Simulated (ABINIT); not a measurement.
Two runs on BaLiF3 (Pm-3m).

The structure is cubic, space group Pm-3m (No. 221). The conventional cell has a = 3.989 Å, b = 3.989 Å, c = 3.989 Å, α = 90.00°, β = 90.00°, γ = 90.00°. Ba has 12 F at 2.82 Å nearest. Li has 6 F at 1.99 Å nearest. Nearest to F lie 2 Li at 1.99 Å and 4 Ba at 2.82 Å. Farther neighbours and most contacts between anions are not listed.

```xyz
5
Lattice="3.9886 0.0000 0.0000 0.0000 3.9886 0.0000 0.0000 0.0000 3.9886" Properties=species:S:1:pos:R:3 pbc="T T T"
Ba    0.0000    0.0000    0.0000
Li    1.9943    1.9943    1.9943
F     0.0000    1.9943    1.9943
F     1.9943    1.9943    0.0000
F     1.9943    0.0000    1.9943
```

The cell and positions are those that the Materials Project relaxed with its own functionals (PBE, PBE+U or r2SCAN), kept fixed. Spin-orbit coupling is left out unless a run names it.

The first (ABINIT, G0W0 on LDA, norm-conserving files, 2×2×2 mesh, 59 bands, screening to 106.1 eV, Godby-Needs plasmon pole) moved the gap on the mesh from 6.55 eV to 10.01 eV.

What gap does the second give (ABINIT, evGW0 on LDA, norm-conserving files, 2×2×2 mesh, 59 bands, screening to 106.1 eV, Godby-Needs plasmon pole, carried to self-consistency)?

10.51 eV, that is +0.51 eV from the first. Updating the levels in G widens the gap a little.

The 2×2×2 mesh is coarse for this cell, which bears on the long-range parts of exchange and screening.

This is the ideal cubic cell; many perovskites, halides above all, are cubic only on average, and local tilts or off-centring can widen the gap.

Measured cost of this study's runs, whether or not they are used above (ABINIT, LDA, BaLiF3, 5 atoms, cutoff 36 Ha), all on 4 MPI ranks of Arm Neoverse N1, shared host:

| run | k-mesh | bands | screening cutoff | frequencies | runs | wall time |
| --- | --- | --- | --- | --- | --- | --- |
| SCF | 6×6×6 | – | – | – | 1 | 38 s |
| states at fixed density | 2×2×2 | 63 | – | – | 1 | 16 s |
| screening | 2×2×2 | 59 | 3.9 Ha | plasmon pole | 1 | 10 s |
| G0W0 self-energy | 2×2×2 | 59 | 3.9 Ha | plasmon pole | 1 | 5.6 s |
| evGW0 self-energy, one cycle | 2×2×2 | 59 | 3.9 Ha | plasmon pole | 3 | 30 to 31 s each |

Each time is that of one step. Some steps read the files of earlier runs, which need not all be listed here.

[Paths, hosts, dates, memory and timing lines, banners, echoed tables and standing remarks are left out of the program output.]

[Logs are printed without paths, hosts, clocks, repeated set-up lines and the standing remarks that a program may print on its own settings, such as how far it seeks lower states.]

[Runs of the session that timed out or met a known fault of the program may be left out.]

[Hosts, paths, dates, database ids (printed as entryN), source tags and the programs' standing remarks are cut or masked in the printed files.]

[G0W0 gaps are taken among the corrected bands and points alone; a level outside them can change the order at an edge.]

[Where the unnamed code stands beside ABINIT at settings called matched, ABINIT's density can come from a denser mesh and the files from another edition; pairs whose starting gaps differed by over 0.03 eV were left out, so agreement reads better than it is.]
